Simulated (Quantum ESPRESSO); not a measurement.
# BaO2: deformation potentials from strained cells

What does a small strain do to the gap and valleys of BaO2? The cell was relaxed beforehand at this level; its volume lies 18.0 % under that of the starting entry.

Program: Quantum ESPRESSO 7.5. Level of theory: DFT LDA, scalar-relativistic, plane waves, GBRV ultrasoft pseudopotentials. Results are calculated unless marked as measured.

**1. Set-up**

The structure is orthorhombic, space group Cmmm (No. 65). The conventional cell has a = 3.909 Å, b = 6.816 Å, c = 3.460 Å, α = 90.00°, β = 90.00°, γ = 90.00°. Nearest to Ba lie 12 O at 2.71 to 3.18 Å. O has 1 O at 1.48 Å and 6 Ba at 2.71 to 3.18 Å nearest. Farther neighbours and most contacts between anions are not listed.

**2. Ground state**

The self-consistent density of the unstrained cell, on which its band runs build.

Input file scf.in:

```
 &control
    calculation='scf',
    prefix='x',
    outdir='./tmp',
    pseudo_dir='./pseudo',
    tprnfor=.true.,
    tstress=.true.,
 /
 &system
    ibrav=0,
    nat=3,
    ntyp=2,
    ecutwfc=45.0,
    ecutrho=270.0,
    occupations='fixed',
    nbnd=13,
 /
 &electrons
    conv_thr=1.0d-12,
    mixing_beta=0.7,
    electron_maxstep=100,
 /
ATOMIC_SPECIES
 Ba    137.3270  Ba.upf
 O      15.9990  O.upf
CELL_PARAMETERS angstrom
     1.954274262   -3.408227219    0.000000000
     1.954274262    3.408227219    0.000000000
     0.000000000    0.000000000    3.460118279
ATOMIC_POSITIONS crystal
 Ba     0.000000000   0.000000000   0.000000000
 O      0.391342786   0.608657214   0.500000000
 O      0.608657214   0.391342786   0.500000000
K_POINTS automatic
 8 8 6 0 0 0
```

Command:

```console
$ OMP_NUM_THREADS=1 mpirun -n 4 pw.x -nk 4 -in scf.in > scf.out
```

The log of the run:

```text
Program PWSCF v.7.5

     This program is part of the open-source Quantum ESPRESSO suite
     for quantum simulation of materials; please cite
         "P. Giannozzi et al., J. Phys.:Condens. Matter 21 395502 (2009);
         "P. Giannozzi et al., J. Phys.:Condens. Matter 29 465901 (2017);
         "P. Giannozzi et al., J. Chem. Phys. 152 154105 (2020);
     in publications or presentations arising from this work. More details at

     Message from routine setup:
[...]
Computing stress (Cartesian axis) and pressure

     negative rho (up, down):  8.786E-02 0.000E+00
          total   stress  (Ry/bohr**3)                   (kbar)     P=        0.58
   0.00000429   0.00000000   0.00000000            0.63        0.00        0.00
   0.00000000   0.00000248   0.00000000            0.00        0.37        0.00
   0.00000000   0.00000000   0.00000513            0.00        0.00        0.75

     Writing all to output data dir ./tmp/x.save/ :
     XML data file, charge density, pseudopotentials, collected wavefunctions

   JOB DONE.
[key lines of the parts left out:]
!    total energy              =    -135.03137125 Ry
convergence has been achieved in  14 iterations
```

It took 8.7 s on 4 MPI ranks of Arm Neoverse V2, shared host; peak memory 0.09 GiB.

A gap read on the k-mesh alone can miss the band edges.

Numbers from this step:

```yaml
free_energy: -1837.1954 eV
energy_per_atom: -612.3985 eV
volume_per_atom: 15.36 Å³
pressure: 0.05833 GPa
gap_on_the_ground_state_mesh: 1.655 eV
```

At this level the gap is 1.66 eV on the k-mesh of the self-consistent run, which can miss the band edges.

**3. Curvature at the band edges**

Central differences along 13 directions give the curvature at each extremum. Two step lengths are used, which the caption names.

Input file bands.in:

```
 &control
  verbosity = 'high'
    calculation='bands',
    prefix='x',
    outdir='./tmp',
    pseudo_dir='./pseudo',
 /
 &system
  nbnd = 20
    ibrav=0,
    nat=3,
    ntyp=2,
    ecutwfc=45.0,
    ecutrho=270.0,
    occupations='fixed',
 /
 &electrons
  diago_full_acc = .true.
  diago_thr_init = 1.0d-9
    conv_thr=1.0d-12,
    mixing_beta=0.7,
    electron_maxstep=100,
 /
ATOMIC_SPECIES
 Ba    137.3270  Ba.upf
 O      15.9990  O.upf
CELL_PARAMETERS angstrom
     1.954274262   -3.408227219    0.000000000
     1.954274262    3.408227219    0.000000000
     0.000000000    0.000000000    3.460118279
ATOMIC_POSITIONS crystal
 Ba     0.000000000   0.000000000   0.000000000
 O      0.391342786   0.608657214   0.500000000
 O      0.608657214   0.391342786   0.500000000
K_POINTS crystal
 265
   0.000000000  0.000000000  0.000000000 1
   0.002488259  0.002488259  0.000000000 1
  -0.004339490  0.004339490  0.000000000 1
   0.000000000  0.000000000  0.004405559 1
  -0.001309018  0.004827948  0.000000000 1
   0.004827948 -0.001309018  0.000000000 1
   0.001759465  0.001759465  0.003115201 1
   0.001759465  0.001759465 -0.003115201 1
      [... 257 more points cut here ...]
```

Command:

```console
$ OMP_NUM_THREADS=1 mpirun -n 4 pw.x -nk 4 -in bands.in > bands.out
```

The log of the run:

```text
[banner, memory and clock lines left out]
Program PWSCF v.7.5

     Atomic positions and unit cell read from directory:
     ./tmp/x.save/

     Message from routine setup:
     using ibrav=0 with symmetry is DISCOURAGED, use correct ibrav instead

     G-vector sticks info

     bravais-lattice index     =            0
     lattice parameter (alat)  =       7.4243  a.u.
     unit-cell volume          =     311.0510 (a.u.)^3
     number of atoms/cell      =            3
     number of atomic types    =            2
     number of electrons       =        22.00
[...]
17.9178  18.0058  18.7081  18.7328

          k = 0.0000 0.0050 0.0000 (  1579 PWs)   bands (ev):

[...]
17.9172  18.0055  18.7077  18.7319

          k = 0.0000 0.0000 0.0050 (  1583 PWs)   bands (ev):

[...]
17.9177  18.0052  18.6885  18.7529

     [... levels at further points cut ...]
          k = 0.0108-0.0108-0.0108 (  1582 PWs)   bands (ev):

   -16.9607 -11.0989  -4.2654  -1.7704  -1.3415  -1.2840   3.0457   5.9998
     6.5024   7.7439   9.5150  11.3529  14.3371  14.5821  15.7565  16.2242
    17.9198  18.0110  18.6510  18.7773

     XML data file, pseudopotentials, collected wavefunctions
```

It took 16 s on 4 MPI ranks; peak memory 0.09 GiB.

Numbers from this step:

```
gap                             : 1.656 eV
least direct gap at the extrema : 1.83 eV
```

Principal masses from central differences at 0.008 and 0.03 1/Å; none where several bands meet, where no mass tensor could be fitted or where the gap at the point is too small for a parabola; 0.04 and 0.08 1/Å away from Γ, extrapolated to zero step, since the plane-wave count jumps with k. Band extrema:

| band | point | k1 | k2 | k3 | valleys in the zone | degeneracy | E - E_VBM (eV) | direct gap there (eV) | m1 (m_e) | m2 (m_e) | m3 (m_e) | DOS mass of one valley (m_e) | conductivity mass (m_e) | non-parabolicity (1/eV) |
| --- | --- | --- | --- | --- | --- | --- | --- | --- | --- | --- | --- | --- | --- | --- |
| conduction | Γ | 0 | 0 | 0 | 1 | 1 | 1.656 | 1.83 | 0.357 | 0.583 | 1.02 | 0.596 | 0.545 | - |
| conduction | T | -0.5 | 0.5 | -0.5 | 1 | 1 | 2.468 | 2.468 | 0.325 | 0.46 | 0.828 | 0.498 | 0.464 | - |
| conduction | S | 0 | -0.5 | 0 | 2 | 1 | 2.632 | 3.026 | 0.32 | 0.542 | 0.829 | 0.524 | 0.486 | - |
| valence | T | -0.5 | 0.5 | -0.5 | 1 | 1 | 0 | 2.468 | 0.462 | 1 | 6.39 | 1.44 | 0.904 | - |
| valence | Γ | 0 | 0 | 0 | 1 | 1 | -0.1745 | 1.83 | 1.6 | 1.65 | 7.39 | 2.69 | 2.2 | - |

The refined gap is 1.656 eV, within a few meV of the value on the ground-state mesh. Spin–orbit coupling is left out, and with these heavy atoms it can move the edges and change the masses.

**4. Ground state of the strained cell: uniform, +1 %**

Uniform scaling of the cell gives the volume potentials and the stiffness against it.

The cell differs from the one that the last finished run ended in (a 3.929 → 3.968 Å, b 3.929 → 3.968 Å, c 3.460 → 3.495 Å).

Input file relax.in:

```
 &control
    calculation='relax',
    prefix='x',
    outdir='./tmp',
    pseudo_dir='./pseudo',
    tprnfor=.true.,
    tstress=.true.,
    forc_conv_thr=1.5d-04,
    etot_conv_thr=1.0d-06,
    nstep=40,
 /
 &system
    ibrav=0,
    nat=3,
    ntyp=2,
    ecutwfc=45.0,
    ecutrho=270.0,
    occupations='fixed',
    nbnd=13,
 /
 &electrons
    conv_thr=1.0d-10,
    mixing_beta=0.7,
    electron_maxstep=100,
 /
 &ions
 /
ATOMIC_SPECIES
 Ba    137.3270  Ba.upf
 O      15.9990  O.upf
CELL_PARAMETERS angstrom
     1.973817005   -3.442309491    0.000000000
     1.973817005    3.442309491    0.000000000
     0.000000000    0.000000000    3.494719462
ATOMIC_POSITIONS crystal
 Ba     0.000000000   0.000000000   0.000000000
 O      0.391342786   0.608657214   0.500000000
 O      0.608657214   0.391342786   0.500000000
K_POINTS automatic
 6 6 6 0 0 0
```

Command:

```console
$ OMP_NUM_THREADS=1 mpirun -n 4 pw.x -nk 4 -in relax.in > relax.out
```

The log of the run:

```text
[banner, memory and clock lines left out]
Program PWSCF v.7.5

     Message from routine setup:
     using ibrav=0 with symmetry is DISCOURAGED, use correct ibrav instead

     G-vector sticks info

     bravais-lattice index     =            0
     lattice parameter (alat)  =       7.4985  a.u.
     unit-cell volume          =     320.4762 (a.u.)^3
     number of atoms/cell      =            3
     number of atomic types    =            2
     number of electrons       =        22.00
[...]
bfgs converged in   4 scf cycles and   3 bfgs steps
     (criteria: energy <  1.0E-06 Ry, force <  1.5E-04 Ry/Bohr)

     End of BFGS Geometry Optimization

     Final energy             =    -135.0306985645 Ry

     File ./tmp/x.bfgs deleted, as requested
Begin final coordinates

ATOMIC_POSITIONS (crystal)
[...]
O                0.3923009145        0.6076990855        0.5000000000
O                0.6076990855        0.3923009145        0.5000000000
End final coordinates

     XML data file, charge density, pseudopotentials, collected wavefunctions
[key lines of the parts left out:]
!    total energy              =    -135.03069856 Ry
convergence has been achieved in   5 iterations
```

Elapsed: 18 s, on 4 MPI ranks; peak memory 0.14 GiB.

The steps of the relaxation:

| step | energy less that of the first step (eV) | largest force (eV/Å) |
| --- | --- | --- |
| 1 | 0.0000 | 0.2847 |
| 2 | -0.0019 | 0.0327 |
| 3 | -0.0019 | 0.0012 |
| 4 | -0.0019 | 0.0001 |

Final coordinates:

```
Ba O
1.0
     1.97382   -3.44231    0.00000
     1.97382    3.44231    0.00000
     0.00000    0.00000    3.49472
Ba O
1 2
Direct
  0.00000 0.00000 0.00000
  0.39230 0.60770 0.50000
  0.60770 0.39230 0.50000
```

The relaxation ends 0.6 meV an atom lower, with a largest force of 8.8e-5 eV/Å.

**5. Strained cell: uniform, +1 %**

The levels at the band extrema in this cell.

Input file bands.in:

```
 &control
  verbosity = 'high'
    calculation='bands',
    prefix='x',
    outdir='./tmp',
    pseudo_dir='./pseudo',
 /
 &system
  nbnd = 17
    ibrav=0,
    nat=3,
    ntyp=2,
    ecutwfc=45.0,
    ecutrho=270.0,
    occupations='fixed',
 /
 &electrons
  diago_full_acc = .true.
  diago_thr_init = 1.0d-9
    conv_thr=1.0d-10,
    mixing_beta=0.7,
    electron_maxstep=100,
 /
 ATOMIC_SPECIES
 Ba    137.3270  Ba.upf
 O      15.9990  O.upf
CELL_PARAMETERS angstrom
     1.973817005   -3.442309491    0.000000000
     1.973817005    3.442309491    0.000000000
     0.000000000    0.000000000    3.494719462
ATOMIC_POSITIONS crystal
 Ba     0.000000000   0.000000000   0.000000000
 O      0.392300914   0.607699086   0.500000000
 O      0.607699086   0.392300914   0.500000000
K_POINTS crystal
 2
   0.000000000  0.000000000  0.000000000 1
   0.500000000  0.500000000  0.500000000 1
```

Command:

```console
$ OMP_NUM_THREADS=1 mpirun -n 4 pw.x -nk 4 -in bands.in > bands.out
```

The log of the run:

```text
[banner, memory and clock lines left out]
Program PWSCF v.7.5

     Atomic positions and unit cell read from directory:
     ./tmp/x.save/

     Message from routine setup:
     using ibrav=0 with symmetry is DISCOURAGED, use correct ibrav instead

     Message from routine divide_et_impera:
     suboptimal parallelization: some nodes have no k-points

     G-vector sticks info

     bravais-lattice index     =            0
     lattice parameter (alat)  =       7.4985  a.u.
     unit-cell volume          =     320.4762 (a.u.)^3
     number of atoms/cell      =            3
[...]
Davidson diagonalization with overlap

     Computing kpt #:     1  of     1 on this pool

     ethr =  1.00E-09,  avg # of iterations = 61.0

     End of band structure calculation

          k = 0.0000 0.0000 0.0000 (  1637 PWs)   bands (ev):

   -17.3783 -11.4296  -4.6143  -2.2087  -1.8112  -1.7793   2.7755   5.6120
     6.0797   7.4726   9.1652  10.9893  13.9262  14.0152  15.1703  15.6930
    17.3501

          k = 1.0052 0.0000 0.5677 (  1632 PWs)   bands (ev):

   -16.8797 -11.6374  -5.3619  -2.7460  -2.7040  -1.8728   3.7730   4.0910
     4.5286   8.5082   9.3283  11.7467  15.6312  15.6764  17.8721  17.9825
    18.0060

     XML data file, pseudopotentials, collected wavefunctions
```

Elapsed: 1.4 s, on 4 MPI ranks; peak memory 0.14 GiB; 5.4 s of CPU time.

From the highest filled level of the list; bands 1 to 11 are filled. Levels at the listed points:

| k1 | k2 | k3 | band 9 (eV) | band 10 (eV) | band 11 (eV) | band 12 (eV) | band 13 (eV) | band 14 (eV) |
| --- | --- | --- | --- | --- | --- | --- | --- | --- |
| 0 | 0 | 0 | -3.249 | -1.856 | -0.1631 | 1.661 | 4.598 | 4.687 |
| 0.5 | 0.5 | 0.5 | -4.8 | -0.82 | 0 | 2.418 | 6.303 | 6.348 |

**6. Ground state of the strained cell: uniform, -1 %**

The opposite sign, so that central differences cancel the even orders.

The cell differs from the one that the last finished run ended in (a 3.968 → 3.889 Å, b 3.968 → 3.889 Å, c 3.495 → 3.426 Å).

Changes to relax.in since step 4:

```diff
@@ -31,5 +31,5 @@
 CELL_PARAMETERS angstrom
-     1.973817005   -3.442309491    0.000000000
-     1.973817005    3.442309491    0.000000000
-     0.000000000    0.000000000    3.494719462
+     1.934731519   -3.374144947    0.000000000
+     1.934731519    3.374144947    0.000000000
+     0.000000000    0.000000000    3.425517096
 ATOMIC_POSITIONS crystal
```

Command:

```console
$ OMP_NUM_THREADS=1 mpirun -n 4 pw.x -nk 4 -in relax.in > relax.out
```

The log of the run:

```text
[banner, memory and clock lines left out]
Program PWSCF v.7.5

     Message from routine setup:
     using ibrav=0 with symmetry is DISCOURAGED, use correct ibrav instead

     G-vector sticks info

     bravais-lattice index     =            0
     lattice parameter (alat)  =       7.3500  a.u.
     unit-cell volume          =     301.8125 (a.u.)^3
     number of atoms/cell      =            3
     number of atomic types    =            2
     number of electrons       =        22.00
[...]
bfgs converged in   3 scf cycles and   2 bfgs steps
     (criteria: energy <  1.0E-06 Ry, force <  1.5E-04 Ry/Bohr)

     End of BFGS Geometry Optimization

     Final energy             =    -135.0303905037 Ry

     File ./tmp/x.bfgs deleted, as requested
Begin final coordinates

ATOMIC_POSITIONS (crystal)
[...]
O                0.3903327924        0.6096672076        0.5000000000
O                0.6096672076        0.3903327924        0.5000000000
End final coordinates

     XML data file, charge density, pseudopotentials, collected wavefunctions
[key lines of the parts left out:]
!    total energy              =    -135.03039050 Ry
convergence has been achieved in   6 iterations
```

Run time: 11 s. Hardware: 4 MPI ranks; peak memory 0.14 GiB; 42 s of CPU time.

Step by step:

| step | energy less that of the first step (eV) | largest force (eV/Å) |
| --- | --- | --- |
| 1 | 0.0000 | 0.3223 |
| 2 | -0.0022 | 0.0086 |
| 3 | -0.0022 | 0.0004 |

Final coordinates:

```
Ba O
1.0
     1.93473   -3.37414    0.00000
     1.93473    3.37414    0.00000
     0.00000    0.00000    3.42552
Ba O
1 2
Direct
  0.00000 0.00000 0.00000
  0.39033 0.60967 0.50000
  0.60967 0.39033 0.50000
```

The relaxation ends 0.7 meV an atom lower, with a largest force of 3.6e-4 eV/Å.

**7. Strained cell: uniform, -1 %**

Changes to bands.in since step 5:

```diff
@@ -27,9 +27,9 @@
 CELL_PARAMETERS angstrom
-     1.973817005   -3.442309491    0.000000000
-     1.973817005    3.442309491    0.000000000
-     0.000000000    0.000000000    3.494719462
+     1.934731519   -3.374144947    0.000000000
+     1.934731519    3.374144947    0.000000000
+     0.000000000    0.000000000    3.425517096
 ATOMIC_POSITIONS crystal
  Ba     0.000000000   0.000000000   0.000000000
- O      0.392300914   0.607699086   0.500000000
- O      0.607699086   0.392300914   0.500000000
+ O      0.390332792   0.609667208   0.500000000
+ O      0.609667208   0.390332792   0.500000000
 K_POINTS crystal
```

Command:

```console
$ OMP_NUM_THREADS=1 mpirun -n 4 pw.x -nk 4 -in bands.in > bands.out
```

The log of the run:

```text
[banner, memory and clock lines left out]
Program PWSCF v.7.5

     Atomic positions and unit cell read from directory:
     ./tmp/x.save/

     Message from routine setup:
     using ibrav=0 with symmetry is DISCOURAGED, use correct ibrav instead

     Message from routine divide_et_impera:
     suboptimal parallelization: some nodes have no k-points

     G-vector sticks info

     bravais-lattice index     =            0
     lattice parameter (alat)  =       7.3500  a.u.
     unit-cell volume          =     301.8125 (a.u.)^3
     number of atoms/cell      =            3
[...]
Davidson diagonalization with overlap

     Computing kpt #:     1  of     1 on this pool

     ethr =  1.00E-09,  avg # of iterations = 57.0

     End of band structure calculation

          k = 0.0000 0.0000 0.0000 (  1531 PWs)   bands (ev):

   -16.5387 -10.7406  -3.9004  -1.3214  -0.8586  -0.7696   3.3220   6.4189
     6.9603   8.0165   9.8819  11.7166  14.7770  15.1430  16.3722  16.7855
    18.5062

          k = 1.0052 0.0000 0.5677 (  1560 PWs)   bands (ev):

   -15.8882 -11.0506  -4.7984  -1.9209  -1.8233  -0.8979   4.3085   4.6950
     5.2842   9.2707  10.0690  12.5834  16.6161  16.7774  18.8914  18.9873
    19.1792

     XML data file, pseudopotentials, collected wavefunctions
```

Wall time 1.3 s (4 MPI ranks); peak memory 0.14 GiB.

From the highest filled level of the list; bands 1 to 11 are filled. Levels at the listed points:

| k1 | k2 | k3 | band 9 (eV) | band 10 (eV) | band 11 (eV) | band 12 (eV) | band 13 (eV) | band 14 (eV) |
| --- | --- | --- | --- | --- | --- | --- | --- | --- |
| 0 | 0 | 0 | -3.109 | -2.053 | -0.1871 | 1.648 | 4.708 | 5.074 |
| 0.5 | 0.5 | 0.5 | -4.785 | -0.7983 | 0 | 2.514 | 6.547 | 6.708 |

**8. Ground state of the strained cell: along x, +1 %**

A stretch along x gives the potentials and stresses for that axis.

The cell differs from the one that the last finished run ended in (a 3.889 → 3.939 Å, b 3.889 → 3.939 Å, c 3.426 → 3.460 Å, γ 120.3 → 119.8°).

Changes to relax.in since step 6:

```diff
@@ -31,5 +31,5 @@
 CELL_PARAMETERS angstrom
-     1.934731519   -3.374144947    0.000000000
-     1.934731519    3.374144947    0.000000000
-     0.000000000    0.000000000    3.425517096
+     1.973817005   -3.408227219    0.000000000
+     1.973817005    3.408227219    0.000000000
+     0.000000000    0.000000000    3.460118279
 ATOMIC_POSITIONS crystal
```

Command:

```console
$ OMP_NUM_THREADS=1 mpirun -n 4 pw.x -nk 4 -in relax.in > relax.out
```

The log of the run:

```text
[banner, memory and clock lines left out]
Program PWSCF v.7.5

     Message from routine setup:
     using ibrav=0 with symmetry is DISCOURAGED, use correct ibrav instead

     G-vector sticks info

     bravais-lattice index     =            0
     lattice parameter (alat)  =       7.4427  a.u.
     unit-cell volume          =     314.1615 (a.u.)^3
     number of atoms/cell      =            3
     number of atomic types    =            2
     number of electrons       =        22.00
[...]
(criteria: energy <  1.0E-06 Ry, force <  1.5E-04 Ry/Bohr)

     End of BFGS Geometry Optimization

     Final energy             =    -135.0311956496 Ry

     File ./tmp/x.bfgs deleted, as requested
Begin final coordinates

ATOMIC_POSITIONS (crystal)
Ba               0.0000000000        0.0000000000        0.0000000000
O                0.3913157058        0.6086842942        0.5000000000
O                0.6086842942        0.3913157058        0.5000000000
End final coordinates

     XML data file, charge density, pseudopotentials, collected wavefunctions
[key lines of the parts left out:]
!    total energy              =    -135.03119565 Ry
convergence has been achieved in   5 iterations
```

The job ended after 7.8 s (4 MPI ranks; peak memory 0.14 GiB).

No atom moved by 0.005 Å in the relaxation.

(Continued in part 2 of 3.)

[Launcher and loader lines and one remark on files are left out of these logs.]

[Logs are printed without paths, hosts, clocks, repeated set-up lines and the standing remarks that a program may print on its own settings, such as how far it seeks lower states.]

[Hosts, paths, dates, database ids (printed as entryN), source tags and the programs' standing remarks are cut or masked in the printed files.]
